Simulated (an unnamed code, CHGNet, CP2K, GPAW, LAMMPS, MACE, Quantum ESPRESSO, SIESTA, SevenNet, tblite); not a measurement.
**Quantum ESPRESSO on glassy 62SiO2-21B2O3-8Na2O-8MgO (mol %) (80 atoms): settings compared**

How far do other settings of Quantum ESPRESSO move the forces in glassy 62SiO2-21B2O3-8Na2O-8MgO (mol %) (80 atoms)? One run of the same program serves as the yardstick.

Main program and level: Quantum ESPRESSO 7.5; the method is named at each step.

## (1) Set-up

The cell holds 80 atoms: 15 Si, 10 B, 4 Na, 2 Mg and 49 O. Its edges and angles: a = 9.864 Å, b = 9.864 Å, c = 9.864 Å, α = 90.0°, β = 90.0°, γ = 90.0°. 80 atoms (15 Si, 10 B, 4 Na, 2 Mg, 49 O) placed at random at 2.23 g/cm³, melted at 3000 K for 20 ps at fixed volume with the Buckingham and Coulomb pair potential of Guillot and Sator (Geochim. Cosmochim. Acta 71, 1249 (2007)) with the boron terms of Wang et al. (J. Non-Cryst. Solids 498, 294 (2018)). Quenched from 3000 K to 300 K at 50 K/ps and fixed volume, held 10 ps at zero pressure, then minimised at fixed cell.

The yardstick, on the same geometry:

```
method                                           : Kohn-Sham DFT, PBE, SSSP efficiency 1.3.0 pseudopotentials, plane waves (Quantum ESPRESSO 7.5); sssp-pbe-1.3.0-efficiency, cutoffs 60/480 Ry, Γ point
r.m.s. force component                           : 0.8815 eV/Å
longest force                                    : 3.856 eV/Å
pressure                                         : 0.0683 GPa
gap (highest filled to lowest empty level) : 1.804 eV
time                                             : 1.8 min on 4 MPI ranks of Arm Neoverse V2, shared host
CPU time                                         : 7.4 min
```

## (2) PBE, sssp-1.3.0-efficiency, 30/240 Ry

Method: Kohn-Sham DFT, PBE, SSSP efficiency 1.3.0 pseudopotentials, plane waves.

File pw.in:

```
&control
  calculation = 'scf'
  pseudo_dir = './pseudo'
  outdir = './tmp'
  disk_io = 'none'
  tprnfor = .true.
  tstress = .true.
/
&system
  ibrav = 0
  nat = 80
  ntyp = 5
  ecutwfc = 30
  ecutrho = 240
  nosym = .true.
  occupations = 'smearing'
  smearing = 'fd'
  degauss = 0.003675
/
&electrons
  conv_thr = 4.0e-07
  electron_maxstep = 100
  mixing_beta = 0.4
  mixing_mode = 'plain'
  diagonalization = 'david'
/
ATOMIC_SPECIES
Si 28.085 Si.upf
B 10.810 B.upf
Na 22.990 Na.upf
Mg 24.305 Mg.upf
O 15.999 O.upf
CELL_PARAMETERS angstrom
9.86421 0.00000 0.00000
0.00000 9.86421 0.00000
0.00000 0.00000 9.86421
ATOMIC_POSITIONS crystal
Si 0.34378 0.03819 0.50832
Si 0.01744 0.04948 0.28871
Si 0.67708 0.32850 0.48430
Si 0.90288 0.65090 0.10724
Si 0.92557 0.44759 0.34335
Si 0.42980 0.53790 0.45150
Si 0.13729 0.57099 0.52649
Si 0.70200 0.04741 0.18205
Si 0.08236 0.14721 0.59032
Si 0.19358 0.55296 0.04996
Si 0.74969 0.87094 0.66826
Si 0.23030 0.69928 0.79496
Si 0.11626 0.28482 0.13218
Si 0.01629 0.91950 0.81418
Si 0.61359 0.59713 0.14222
B 0.37227 0.69479 0.20192
B 0.43818 0.96871 0.24639
B 0.49329 0.73133 0.66218
B 0.88874 0.35509 0.69216
B 0.16692 0.83451 0.40646
B 0.55245 0.32349 0.79632
B 0.87239 0.92818 0.03006
B 0.91542 0.35906 0.95598
B 0.59373 0.10155 0.62334
B 0.66290 0.32246 0.06475
Na 0.27928 0.35818 0.74326
Na 0.53155 0.02237 0.90344
Na 0.70903 0.57116 0.81459
Na 0.42857 0.27719 0.22775
Mg 0.61020 0.80976 0.40157
Mg 0.22408 0.89967 0.12794
O 0.28308 0.49168 0.52012
O 0.70265 0.02806 0.69195
O 0.13174 0.63965 0.67592
O 0.99643 0.27299 0.65182
O 0.86096 0.04867 0.23764
O 0.80986 0.35577 0.04931
O 0.50783 0.44905 0.75221
O 0.74881 0.63228 0.04983
O 0.23872 0.68787 0.13492
O 0.00464 0.48478 0.48453
O 0.02712 0.11624 0.43842
O 0.02838 0.35213 0.25560
O 0.76805 0.36714 0.62034
O 0.64902 0.65090 0.29299
O 0.92865 0.81273 0.08872
O 0.38554 0.58423 0.29873
O 0.39637 0.00686 0.11176
O 0.14335 0.82426 0.86248
O 0.05848 0.02104 0.69369
O 0.24026 0.90678 0.50350
O 0.25145 0.57281 0.89802
O 0.10057 0.90537 0.30364
O 0.14890 0.69666 0.42157
O 0.11879 0.12656 0.17924
O 0.95872 0.00174 0.94617
[... 20 atom lines left out ...]
O 0.88224 0.83570 0.76258
O 0.73583 0.95950 0.04205
O 0.48364 0.00636 0.58803
O 0.59361 0.43448 0.13143
K_POINTS gamma
```

Started as:

```console
OMP_NUM_THREADS=1 mpirun -np 2 pw.x -in pw.in > output.txt
```

The program printed:

```text
Program PWSCF
     gamma-point specific algorithms are used
     Parallelization info
     sticks:   dense  smooth     PW     G-vecs:    dense   smooth      PW
     Min        3305    1655    413               203167    71879    8969
     Max        3308    1658    416               203176    71882    8972
     Sum        6613    3313    829               406343   143761   17941
     bravais-lattice index     =            0
     lattice parameter (alat)  =      18.6407  a.u.
     unit-cell volume          =    6477.1437 (a.u.)^3
     number of atoms/cell      =           80
     number of atomic types    =            5
     number of electrons       =       424.00
     number of Kohn-Sham states=          254
     kinetic-energy cutoff     =      30.0000  Ry
     charge density cutoff     =     240.0000  Ry
     scf convergence threshold =      4.0E-07
     mixing beta               =       0.4000
     number of iterations used =            8  plain     mixing
     Exchange-correlation= SLA  PW   PBX  PBC
                           (   1   4   3   4   0   0   0)
     crystal axes: (cart. coord. in units of alat)
               a(1) = (   1.000000   0.000000   0.000000 )
               a(2) = (   0.000000   1.000000   0.000000 )
               a(3) = (   0.000000   0.000000   1.000000 )
     reciprocal axes: (cart. coord. in units 2 pi/alat)
               b(1) = (  1.000000  0.000000  0.000000 )
               b(2) = (  0.000000  1.000000  0.000000 )
               b(3) = (  0.000000  0.000000  1.000000 )
     PseudoPot. # 1 for Si:
     Pseudo is Ultrasoft + core correction, Zval =  4.0
     PseudoPot. # 2 for B :
     Pseudo is Ultrasoft + core correction, Zval =  3.0
     PseudoPot. # 3 for Na:
     Pseudo is Ultrasoft, Zval =  9.0
     PseudoPot. # 4 for Mg:
     Pseudo is Projector augmented-wave + core cor, Zval =  2.0
     PseudoPot. # 5 for O :
     Pseudo is Projector augmented-wave + core cor, Zval =  6.0
     atomic species   valence    mass     pseudopotential
     Si                4.00    28.08500     Si( 1.00)
     B                 3.00    10.81000     B ( 1.00)
     Na                9.00    22.99000     Na( 1.00)
     Mg                2.00    24.30500     Mg( 1.00)
     O                 6.00    15.99900     O ( 1.00)
     No symmetry found
   Cartesian axes
     number of k points=     1  Fermi-Dirac smearing, width (Ry)=  0.0037
                       cart. coord. in units 2pi/alat
        k(    1) = (   0.0000000   0.0000000   0.0000000), wk =   2.0000000
     Dense  grid:   203172 G-vectors     FFT dimensions: (  96,  96,  96)
     Smooth grid:    71881 G-vectors     FFT dimensions: (  72,  72,  72)
     Check: negative core charge=   -0.000011
     Initial potential from superposition of free atoms
     starting charge     423.9617, renormalised to     424.0000
     Starting wfcs are  324 randomized atomic wfcs
     Self-consistent Calculation
     iteration #  1     ecut=    30.00 Ry     beta= 0.40
     total energy              =   -2726.46180209 Ry
     estimated scf accuracy    <      15.78575282 Ry
     iteration #  2     ecut=    30.00 Ry     beta= 0.40
     total energy              =   -2729.62416645 Ry
     estimated scf accuracy    <       0.75954865 Ry
     iteration #  3     ecut=    30.00 Ry     beta= 0.40
     total energy              =   -2729.62371172 Ry
     estimated scf accuracy    <       0.25135421 Ry
     iteration #  4     ecut=    30.00 Ry     beta= 0.40
     total energy              =   -2729.64071678 Ry
     estimated scf accuracy    <       0.01973534 Ry
     iteration #  5     ecut=    30.00 Ry     beta= 0.40
     total energy              =   -2729.64144812 Ry
     estimated scf accuracy    <       0.00370658 Ry
     iteration #  6     ecut=    30.00 Ry     beta= 0.40
     total energy              =   -2729.64255641 Ry
     estimated scf accuracy    <       0.00030794 Ry
     iteration #  7     ecut=    30.00 Ry     beta= 0.40
     total energy              =   -2729.64259064 Ry
     estimated scf accuracy    <       0.00005996 Ry
     iteration #  8     ecut=    30.00 Ry     beta= 0.40
     total energy              =   -2729.64260650 Ry
     estimated scf accuracy    <       0.00000711 Ry
     iteration #  9     ecut=    30.00 Ry     beta= 0.40
     total energy              =   -2729.64260775 Ry
     estimated scf accuracy    <       0.00000064 Ry
     iteration # 10     ecut=    30.00 Ry     beta= 0.40
     End of self-consistent calculation
          k = 0.0000 0.0000 0.0000 (  8971 PWs)   bands (ev):
   -47.0004 -46.5375 -46.1763 -45.9322 -18.9495 -18.8987 -18.8673 -18.4906
   -18.4658 -18.3945 -18.1242 -18.0941 -18.0296 -17.9149 -17.8847 -17.8789
   -17.8157 -17.6278 -17.4715 -17.3119 -17.1126 -17.0312 -16.9873 -16.8487
   -16.6913 -16.6494 -16.5316 -16.4634 -16.3568 -16.3367 -16.2284 -16.1617
   -16.0649 -15.9916 -15.9115 -15.8479 -15.7670 -15.6985 -15.6249 -15.5928
   -15.5752 -15.5399 -15.4903 -15.4688 -15.4395 -15.3868 -15.3075 -15.2447
   -15.1824 -15.0067 -14.8666 -14.7984 -14.6375 -14.3607 -14.1773 -14.0709
   -13.9172 -13.8771 -13.8365 -13.5664 -13.0422 -12.4456 -12.1364 -11.6440
   -11.5294  -7.1658  -6.8209  -6.6199  -6.4652  -6.0238  -5.8223  -5.7893
    -5.6291  -5.5180  -5.2227  -5.1436  -5.0970  -4.9704  -4.7439  -4.6394
    -4.5651  -4.3068  -4.2288  -4.1424  -4.0054  -3.9693  -3.8532  -3.7383
    -3.6528  -3.6078  -3.5441  -3.4851  -3.4495  -3.3809  -3.3246  -3.2208
[...]
4.3157   4.3616   4.5893   5.2232   6.9707   8.1240   8.5976   8.8373
     9.1138   9.1948   9.2801   9.4363   9.4848   9.5943   9.8049   9.9058
    10.1508  10.1832  10.2284  10.3509  10.4941  10.6805  10.7237  10.8511
    10.9281  10.9847  11.0560  11.0947  11.1787  11.2872  11.3170  11.4661
    11.5036  11.5322  11.6023  11.6810  11.7837  11.8619  11.9146  12.0191
    12.0907  12.1074  12.1932  12.2274  12.3396  12.3777
     the Fermi energy is     6.0969 ev
!    total energy              =   -2729.64260801 Ry
     estimated scf accuracy    <       0.00000015 Ry
     smearing contrib. (-TS)   =      -0.00000001 Ry
     internal energy E=F+TS    =   -2729.64260801 Ry
     The total energy is F=E-TS. E is the sum of the following terms:
     one-electron contribution =   -1249.55019636 Ry
     hartree contribution      =     847.40639357 Ry
     xc contribution           =    -554.78643289 Ry
     ewald contribution        =   -1244.36908515 Ry
     one-center paw contrib.   =    -528.34328717 Ry
     convergence has been achieved in  10 iterations
     Forces acting on atoms (cartesian axes, Ry/au):
     atom    1 type  1   force =     0.01597029   -0.03393022   -0.05232499
     atom    2 type  1   force =    -0.03364381    0.03103152    0.07753714
     atom    3 type  1   force =     0.01764686   -0.03685309    0.03836793
     atom    4 type  1   force =    -0.03767415   -0.03247395    0.03371509
     atom    5 type  1   force =     0.00083272    0.00697351   -0.05387390
     atom    6 type  1   force =     0.00097278    0.03620435   -0.04787054
     atom    7 type  1   force =     0.02981954    0.05764785   -0.02942411
     atom    8 type  1   force =    -0.00805580    0.03729104   -0.03090875
     atom    9 type  1   force =    -0.03864664   -0.03542776   -0.02030755
     atom   10 type  1   force =    -0.04401935    0.03972058    0.00082478
     atom   11 type  1   force =     0.00887880    0.06188435   -0.12817075
     atom   12 type  1   force =     0.01024209   -0.02156546   -0.05169963
[...]
atom   76 type  5   force =     0.02732479    0.03728356    0.02706732
     atom   77 type  5   force =     0.01026129   -0.03642514    0.02142652
     atom   78 type  5   force =     0.02226865   -0.00939243   -0.01778740
     atom   79 type  5   force =    -0.02808251   -0.02305485    0.01186732
     atom   80 type  5   force =    -0.01812483   -0.04833996    0.00895648
     Total force =     0.538232     Total SCF correction =     0.000757
     Computing stress (Cartesian axis) and pressure
          total   stress  (Ry/bohr**3)                   (kbar)     P=     -375.08
  -0.00266472   0.00000119  -0.00004912         -391.99        0.18       -7.23
   0.00000119  -0.00257056   0.00002782            0.18     -378.14        4.09
  -0.00004912   0.00002782  -0.00241402           -7.23        4.09     -355.12
     Message from routine punch:
     Nothing written, as per user request (disk_io='none')
```

The job ended after 75 s (2 MPI ranks of Arm Neoverse V2, shared host; peak memory 1 GiB).

Banners, paths, timers and routine set-up lines are dropped from the logs unmarked, and long logs keep their key lines alone; longer cuts are marked.

Numbers from this run, and their distance from the reference:

```
r.m.s. force component                           : 0.8933 eV/Å
r.m.s. difference of force components            : 62.05 meV/Å
longest difference of force vectors              : 236.8 meV/Å
force difference over r.m.s. force               : 7.039 %
slope of forces against the reference's          : 1.011
correlation of force components                  : 0.9976
gap (highest filled to lowest empty level) : 1.748 eV
gap difference                                   : -0.0564 eV
pressure                                         : -37.51 GPa
pressure difference                              : -37.58 GPa
energy less the same-level run's                 : 543.9 meV/atom
r.m.s. force difference from the same-level run  : 62.05 meV/Å
```

This is a coarse setting, run to see what it loses.

Length of the force difference by element (eV/Å):

```tsv
element	atoms	mean	most
B	10	0.020	0.028
Mg	2	0.018	0.023
Na	4	0.0066	0.0078
O	49	0.13	0.24
Si	15	0.013	0.025
```

Levels nearest the highest filled one (eV from it): -1.91, -1.80, -1.73, -1.71, -1.49, -1.31, -1.24, -1.12, -0.91, -0.86, -0.63, 0.00, 1.75, 2.90, 3.37, 3.61, 3.89, 3.97, 4.06, 4.21, 4.26, 4.37, 4.58, 4.68.

Local excerpt of 13 atoms (numbers count through the whole input) about Mg31, one of the 2 Mg atoms; x, y, z are measured from there.

```tsv
atom	x	y	z	distance (Å)	bonds	Fx	Fy	Fz (eV/Å)
Mg31	0.00	0.00	0.00	0.00	4	0.92	0.04	0.09
O48	1.70	1.06	-0.16	2.01	3	-0.62	0.28	-0.42
O40	0.14	-2.09	0.07	2.10	3	-0.53	0.31	0.13
O53	-1.22	0.06	1.73	2.12	3	-0.37	-0.49	-1.38
O74	1.57	-0.71	1.40	2.22	3	-0.90	-0.21	0.93
B17	2.11	0.68	1.17	2.51	4	-1.12	-0.28	-1.98
O55	-1.04	2.24	0.51	2.52	2	0.93	-0.67	-0.56
B16	1.46	-2.02	0.73	2.60	4	2.69	0.05	0.52
O49	-0.80	-0.74	-2.62	2.84	2	0.56	0.25	0.52
B20	-0.56	-0.64	2.75	2.88	3	1.16	-0.66	1.95
Si2	-2.04	1.48	1.59	2.98	4	-0.87	0.80	1.99
O46	-2.91	-0.86	-0.39	3.06	2	0.75	0.88	0.04
O58	1.52	1.58	2.17	3.09	3	-0.22	1.26	0.16
```

Forces lie 7.0 % from the reference's, at 0.34 times its CPU time (on 2 against 4 cores).

The difference per atom is largest on O (0.13 eV/Å on average, against 0.020 on B).

Within one program, basis, potentials and functional, energies share a zero. Each run against its twin at the usual cutoff or grid and solver:

```tsv
run	twin	Δ energy (meV/atom)	Δ force, r.m.s. (meV/Å)	CPU time over the twin's
QE PBE, sssp-1.3.0-efficiency, 30/240 Ry	sssp-1.3.0-efficiency, 60/480 Ry	544	62.1	0.34 (this twin ran on 4 cores)
```

## (3) Results

* force difference from the reference: QE PBE, sssp-1.3.0-efficiency, 30/240 Ry (coarse), 7.0 %
* its CPU time: 2.5 min

**Reading.** Runs with settings chosen to be coarse differ by 7.0 % (QE PBE, sssp-1.3.0-efficiency, 30/240 Ry). One electronic-structure run takes under half the reference's CPU time: QE PBE, sssp-1.3.0-efficiency, 30/240 Ry, at 7.0 % in 2.5 min against 7.4 min; its pressure misses by -37.6 GPa. At the same functional, the gap of QE PBE, sssp-1.3.0-efficiency, 30/240 Ry lies 0.06 eV below the reference's 1.80 eV. In pressure, QE PBE, sssp-1.3.0-efficiency, 30/240 Ry misses by -37.6 GPa, at the same functional; a cutoff this low leaves a large Pulay stress. The reference's pressure holds the uncorrected Pulay stress of its 60 Ry basis, so small pressure differences, and their order, may be the reference's own error. The quench rate of 50 K/ps is many orders above laboratory rates, so the cell is likely richer in defects and strain than a real sample. The network of bonds at the start is that of the classical potential that made the cell, and needn't be the one that DFT or experiment would give. The reference's stress is far from hydrostatic: its diagonal is -1.8, -0.2, 2.2 GPa, compression counted positive. The electronic-structure runs sample only Γ, in a cell whose shortest periodic width is 10 Å.

[Also dropped from logs without a mark: logging warnings of Python, and SIESTA's first energy breakdown and zero terms.]

[Logs are printed without paths, hosts, clocks, repeated set-up lines and the standing remarks that a program may print on its own settings, such as how far it seeks lower states.]

[Hosts, paths, dates, database ids (printed as entryN), source tags and the programs' standing remarks are cut or masked in the printed files.]
